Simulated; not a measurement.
# Bi_Si (0) in a 126-atom cell of Si3N4 (P6_3/m), part 2 of 2

One charge state (0) of a substitutional impurity in Si3N4 (P6_3/m), run in a cell of 126 host atoms with 1 Si taken out and 1 Bi put in.

Plane-wave PAW DFT, PBEsol; relaxation and single points of a defect supercell.

So far: The starting structure; Relaxation, PBEsol.

## Step 2: Relaxation, PBEsol (continued)

Level of this step: plane-wave PAW DFT, PBEsol; relaxation of all atoms of a defect supercell; PAW set soft_1.

Step by step:

```
step  energy less that of the first step (eV)  largest force component (eV/Å)
   1                                   0.0000                         13.8758
   2                                 -10.9709                          5.2590
   3                                 -15.0178                          0.8169
   4                                 -15.1551                          0.2773
   5                                 -15.1864                          0.2237
   6                                 -15.1975                          0.0410
   7                                 -15.1979                          0.0133
```

The atoms that moved most (Å, from the sites as typed, ahead of the random displacement, the mean shift of all atoms taken out):

```
atom      dx      dy      dz  length
 N62   0.345  -0.278   0.000   0.443
N113  -0.060   0.220   0.298   0.375
 N71  -0.060   0.219  -0.297   0.374
 N67  -0.181  -0.162   0.000   0.242
 N76   0.032  -0.205   0.000   0.208
Si52   0.075  -0.168   0.000   0.184
 N35   0.002   0.166  -0.037   0.171
N119   0.002   0.166   0.037   0.171
```

The largest force component ends at 0.0133 eV/Å, within the tolerance of 0.02 eV/Å. The energy fell by 15.20 eV, counted from the randomly displaced start.

Neighbours of Bi44 at the end:

```
atom  distance (Å)
 N71         2.093
N113         2.093
 N67         2.106
 N62         2.114
 N83         2.888
Si86         2.976
 Si2         2.977
Si56         3.051
```

## Step 3: Single point

The relaxed structure is kept and the sampling changed to a 2×2×2 shifted mesh. This run also reports how far each state near the gap is spread, and the spin density at the nuclei.

The sampling is now a 2×2×2 shifted mesh.

q0_M1.point/input.yaml reads:

```yaml
crystal:
  checkpoint: "../q0_M1.relax.run"
  host: checkpoint
basis:
  ecutwfc: 420
  xc_grid: 2
hamiltonian:
  xc: pbesol
  pseudopotentials: { kind: paw, paw: { folder: soft_1 }, xc_functional: pbe }
kpoints:
  mp_grid: { grid: [2, 2, 2], shift: [0.5, 0.5, 0.5] }
magnetization:
  spin_polarized: true
  initial_magnetization: 1
  spin_locking: { lock_magnetization: hard }
scf:
  occupations: { method: fermi_dirac, width: 0.01 }
  max_iter: 60
output:
  forces: true
  eigenvalues: true
  charged_corrections:
    epsilon: [4.29, 4.29, 4.37]
    static_epsilon: [8.29, 8.29, 8.25]
    defect_position: [0.352834, 0.473222, 0.583333]
  eigenstates: { localisation: true }
  populations: true
  efg: {}
checkpoint:
  read: "../q0_M1.relax.run"
  write: "../q0_M1.point.run"
  compress: false
  write_wavefunctions: false
  write_every: 100000
```

The run is started by

```console
$ dft run input.yaml --threads 4 --pin off --max-ram 15073MiB --backend cpu --events-out ev --progress --plain --runs-dir out
```

Numbers of over 12 decimals in the logs are rounded to 6 here.

Output:

```text
[...]
crystal.checkpoint: the structure is that of <dir>, a `relax` run, at its step 7: its result, under pbesol at a charge of 0 e; 126 atoms read, 0 with a starting moment; crystal.structure_sha256 for this input is
Bi: output.efg is read without spin–orbit coupling, which moves field gradients at and beside such atoms by some per cent and up to a factor of two; PAW files take it under magnetization.noncollinear and magnetization.spin_orbit
[...]
Crystal: 126 atoms, lattice volume = 1318.628 Å³
Basis set: ecut = 420 eV, 25805 PW (Γ), exchange–correlation on 180×180×120 points (8 copies of the dense FFT grid, shifted against one another)
Bands: 420, of which v1, the nominal top of the filled ones, is band 294 counted from 1 (293 counted from 0)
Symmetry: 1 space group operations
[...]
k-points: 4 of 8 (time reversal used)
[...]
Stability of the state it starts from, as read at its close in the collinear treatment: not read negative (Ritz values of 1 − χ₀K, real part plus size of imaginary part, from 1.0 to 1.4, by its mixing steps under no symmetry); [...]
Starting moments: Σ|m| = 1 μB on 126 of 126 sites; this step starts from the density that it was given
[...]
iter 1 solved again at ethr=1.44e-7 eV; its pass at ethr=3.10e-3 eV (dr2=8.46e-4 eV) is discarded
[...]
SCF iter   5: F=-72579.042860 eV  HF=-72579.042860 eV  |F-HF|=8.73e-10  |Δ(HF+E_count)|=   2.23e-8  Δρ=3.00e-7 (↑2.79e-7 ↓3.00e-7)  dr2=5.81e-9  dr2_m=4.26e-11  M=1.000 μB ∫|m|=1.105 μB  ethr=4.27e-12  ⟨swp⟩=3.0  Hψ=7476  notcnv=0
SCF 1 converged in 5 iterations: F = -72579.042860 eV  dr2 = 5.81e-9
[...]
SCF converged after 5 iterations
Magnetization: 1.0000 μB (294.0000 up, 293.0000 down)
Absolute magnetization: 1.0978 μB (∫|ρ↑−ρ↓|, with the PAW one-centre terms)
[...]
Per-site moments (μB) at R_I (Å): [(9.85549447125824e-5, 0.710364), (0.00061857, 0.692452), (0.000104666, 0.709154), [... 123 left out ...]
Free energy (F): -72579.042860 eV
[...]
Internal energy: -72579.042860 eV  (E = F + TS)
E sigma→0 (E₀):  -72579.042860 eV
Fermi energy:    10.009101 (↑ 11.202602, ↓ 9.206342) eV
[...]
--- Forces (eV/Å), atoms counted from 1 ---
  atom   1  Si    -0.00077948    -0.00203380    -0.00054495
  atom   2  Si    -0.00035776     0.00246404     0.00379177
  [... 41 atoms left out ...]
  atom  44  Bi    -0.00692489    -0.01282782    -0.00201649
  [... 4 atoms left out ...]
  atom  49  Si    -0.00157186     0.00048409     0.00345035
  [... 12 atoms left out ...]
  atom  62  N      0.00810083     0.00175574    -0.00044617
  [... 4 atoms left out ...]
  atom  67  N      0.01015003     0.00637357     0.00121721
  [... 3 atoms left out ...]
  atom  71  N      0.00347950     0.00765154    -0.00546664
  [... 11 atoms left out ...]
  atom  83  N     -0.00338308    -0.00448484    -0.00024088
  [... 2 atoms left out ...]
  atom  86  Si     0.00051892     0.00323094    -0.00130743
  [... 4 atoms left out ...]
  atom  91  Si    -0.00046803     0.00161361    -0.00415256
  [... 21 atoms left out ...]
  atom 113  N      0.00252923     0.00675810     0.00478748
  [... 13 atoms left out ...]
  max |Σ_I F_I| component: 2.08e-5 eV/Å
--- PAW observables at the nuclei: V_zz in 10²¹ V/m², potentials from the cell's mean, atoms counted from 1 ---
  [... 2 lines on atoms farther from the defect left out ...]
  atom   2  Si V_zz =    -1.444884   η = 0.9602   by run symmetry: allowed
            electrostatic potential = -1360.341722 V   contact ρ = 12820.449356 e/Å³   contact ρ_s (e/Å³): all electrons -0.025486, valence -0.023881
  [... 82 lines on atoms farther from the defect left out ...]
  atom  44  Bi V_zz =   +16.340293   η = 0.3115   by run symmetry: allowed
[...]
atom  49  Si V_zz =    +1.520645   η = 0.2770   by run symmetry: allowed
[...]
atom  62  N  V_zz =    -5.126744   η = 0.2781   by run symmetry: allowed
[...]
atom  67  N  V_zz =    -5.014992   η = 0.1863   by run symmetry: allowed
[...]
atom  71  N  V_zz =    -4.654815   η = 0.3705   by run symmetry: allowed
[...]
atom  83  N  V_zz =    -4.165278   η = 0.0214   by run symmetry: allowed
[...]
atom  86  Si V_zz =    -1.444901   η = 0.9584   by run symmetry: allowed
[...]
atom  91  Si V_zz =    +1.520941   η = 0.2745   by run symmetry: allowed
[...]
atom 113  N  V_zz =    -4.654712   η = 0.3703   by run symmetry: allowed
[...]
--- Band table (eV; the first three rows and the last of 8) ---
[...]
[... further k-points left out ...]
--- Löwdin populations: 126 sites ---
  site symbol       q [e]    m [muB]
     0     Si      2.6414     0.0002
     1     Si      2.6682     0.0000
  [... 41 atoms left out ...]
    43     Bi     13.4861     0.2078
  [... 4 atoms left out ...]
    48     Si      2.6488     0.0031
  [... 12 atoms left out ...]
    61      N      5.9181     0.2029
  [... 4 atoms left out ...]
    66      N      5.9291     0.0971
  [... 3 atoms left out ...]
    70      N      5.9105     0.1831
  [... 11 atoms left out ...]
    82      N      5.8938    -0.0003
  [... 2 atoms left out ...]
    85     Si      2.6682     0.0000
  [... 4 atoms left out ...]
    90     Si      2.6488     0.0031
  [... 21 atoms left out ...]
   112      N      5.9105     0.1833
  [... 13 atoms left out ...]
  spilling = 0.013917 (of n_electrons = 587.000000)
```

Elapsed: 6.8 min, on 4 threads of Intel Xeon Platinum 8259CL at 2.50GHz (Skylake/Cascade Lake), shared host; peak memory 10 GiB.

The column dr2 measures how far the density is from self-consistency, as an energy; F and HF (Harris–Foulkes) agree once it is small.

Under PBEsol at a 2×2×2 shifted mesh the largest force component on this structure is 0.01 eV/Å.

From eigenstates.tsv, first k-point; energies on the run's zero. The participation number counts the atoms that a state is spread over, of 126; bands count from 0.

```
spin  band  energy (eV)  occupation  participation  largest share on  share
down   287        7.834        1.00           52.8              N106   0.06
down   288        7.852        1.00           55.9               N35   0.04
down   289        7.962        1.00           32.7               N62   0.07
down   290        7.992        1.00           35.2               N62   0.06
down   291        8.061        1.00           57.9               N62   0.06
down   292        8.104        1.00           44.9               N62   0.07
down   293       10.221        0.00            7.6              Bi44   0.21
down   294       12.704        0.00           34.1              Bi44   0.11
down   295       12.832        0.00           80.1              Bi44   0.05
down   296       12.899        0.00           29.4              Bi44   0.14
down   297       12.915        0.00          104.8              Si56   0.03
  up   288        7.837        1.00           60.8               N64   0.04
  up   289        7.940        1.00           26.9               N62   0.11
  up   290        7.978        1.00           37.0               N21   0.06
  up   291        8.044        1.00           69.2               N62   0.04
  up   292        8.089        1.00           48.6               N22   0.06
  up   293        9.792        1.00            7.5              Bi44   0.21
  up   294       12.615        0.00           24.0              Bi44   0.15
  up   295       12.764        0.00           18.1              Bi44   0.19
  up   296       12.853        0.00           98.1              Bi44   0.03
  up   297       12.908        0.00          103.7              Si56   0.03
  up   298       13.079        0.00           78.6              Si56   0.04
```

Under PBEsol at the first k-point of a 2×2×2 shifted mesh, the highest filled state is spin up, spread over 8 of 126 atoms, and the lowest empty one, 0.43 eV above it, is spin down, spread over 8 of 126 atoms.

Löwdin populations of the atoms near the centre, and their excess over far atoms of the same element, which can also hold differences between inequivalent host sites (the log counts sites from 0):

```
atom  distance from the centre (Å)  electrons  excess
Bi44                          0.13     13.486       -
 N67                          1.98      5.929   0.023
N113                          2.11      5.911   0.004
 N71                          2.11      5.911   0.004
 N62                          2.18      5.918   0.012
Si86                          2.97      2.668   0.027
 Si2                          2.97      2.668   0.027
 N83                          3.02      5.894  -0.012
```

The largest moments in the atoms' spheres: N62 0.15, N113 0.14, N71 0.14, Bi44 0.10, N67 0.08, N76 0.02 μB.

Isotropic hyperfine couplings from the contact spin densities (Fermi contact term with core polarisation, no dipolar part), the largest:

```
atom  isotope  distance from the centre (Å)  contact spin density (e/Å³)  A (MHz)
Bi44    209Bi                          0.13                          213  23076.1
N113      14N                          2.11                        0.889     42.6
 N71      14N                          2.11                        0.889     42.6
 N67      14N                          1.98                        0.813     38.9
 N62      14N                          2.18                        0.777     37.2
 Si5     29Si                          5.15                       0.0429     -5.6
Si52     29Si                          3.19                      -0.0424      5.6
Si56     29Si                          3.17                      -0.0340      4.5
Si89     29Si                          3.23                      -0.0337      4.4
Si47     29Si                          3.23                      -0.0337      4.4
```

From the caveats of place-levels on the PBEsol run of this state at a 2×2×2 shifted mesh, each cut to its opening words:

- charge 0 (1 μB): flagged: stability check not made

## Step 4: Summary of results

```yaml
charge: 0
total_moment: 1.00 μB, locked in the input
energy_gained_in_the_first_finished_relaxation_of_this_state_as_set_up: 15.20 eV, from the randomly displaced start
largest_displacement_from_the_ideal_sites: 0.44 Å
neighbours_of_bi44: N 2.09, N 2.09, N 2.11, N 2.11, N 2.89, Si 2.98, Si 2.98 Å
move_of_bi44_off_its_site: 0.13 Å
highest_filled_state_at_the_first_k_point: spin up, spread over 8 of 126 atoms
lowest_empty_state_at_the_first_k_point: 0.43 eV above it, spin down, spread over 8 of 126 atoms
largest_moment_in_an_atom_s_sphere: 0.15 μB on N62
largest_contact_hyperfine_coupling: 23076 MHz (209Bi, Bi44)
```

**Reading.** At charge 0 the cell relaxes by 15.20 eV from its start (a figure that depends in part on that start) in its first finished relaxation; after the last one (PBEsol) atoms stand up to 0.44 Å from the ideal sites; at the first k-point the highest filled state is spread over 8 of 126 atoms and the lowest empty one lies 0.43 eV above it. place-levels (PBEsol) holds charge 0 at 1 μB, and puts (+1/0) at 1.32 eV (no change of the lowest state) and (0/−1) at 0.66 eV (no change of the lowest state) above the valence top, with a gap of 4.19 eV. The energy fell by 15.198 eV from the randomly displaced start; against the sites as typed, N62 ends farthest off, by 0.44 Å, once the mean shift is taken out. What this leaves open: the images are only 8.7 Å apart; PBEsol makes the gap too small and tends to spread out bound carriers; spin–orbit coupling, which can matter with heavy atoms, is left out.

[Logs are printed without paths, hosts, clocks, repeated set-up lines and the standing remarks that a program may print on its own settings, such as how far it seeks lower states.]

[Hosts, paths, dates, database ids (printed as entryN), source tags and the programs' standing remarks are cut or masked in the printed files.]

[A defect's name tells the site on which it was built; relaxed atoms can leave that site.]

[For some hosts the program warned that the k-mesh of the response run may be too coarse for force constants and the static dielectric constant; such warnings are not shown here.]
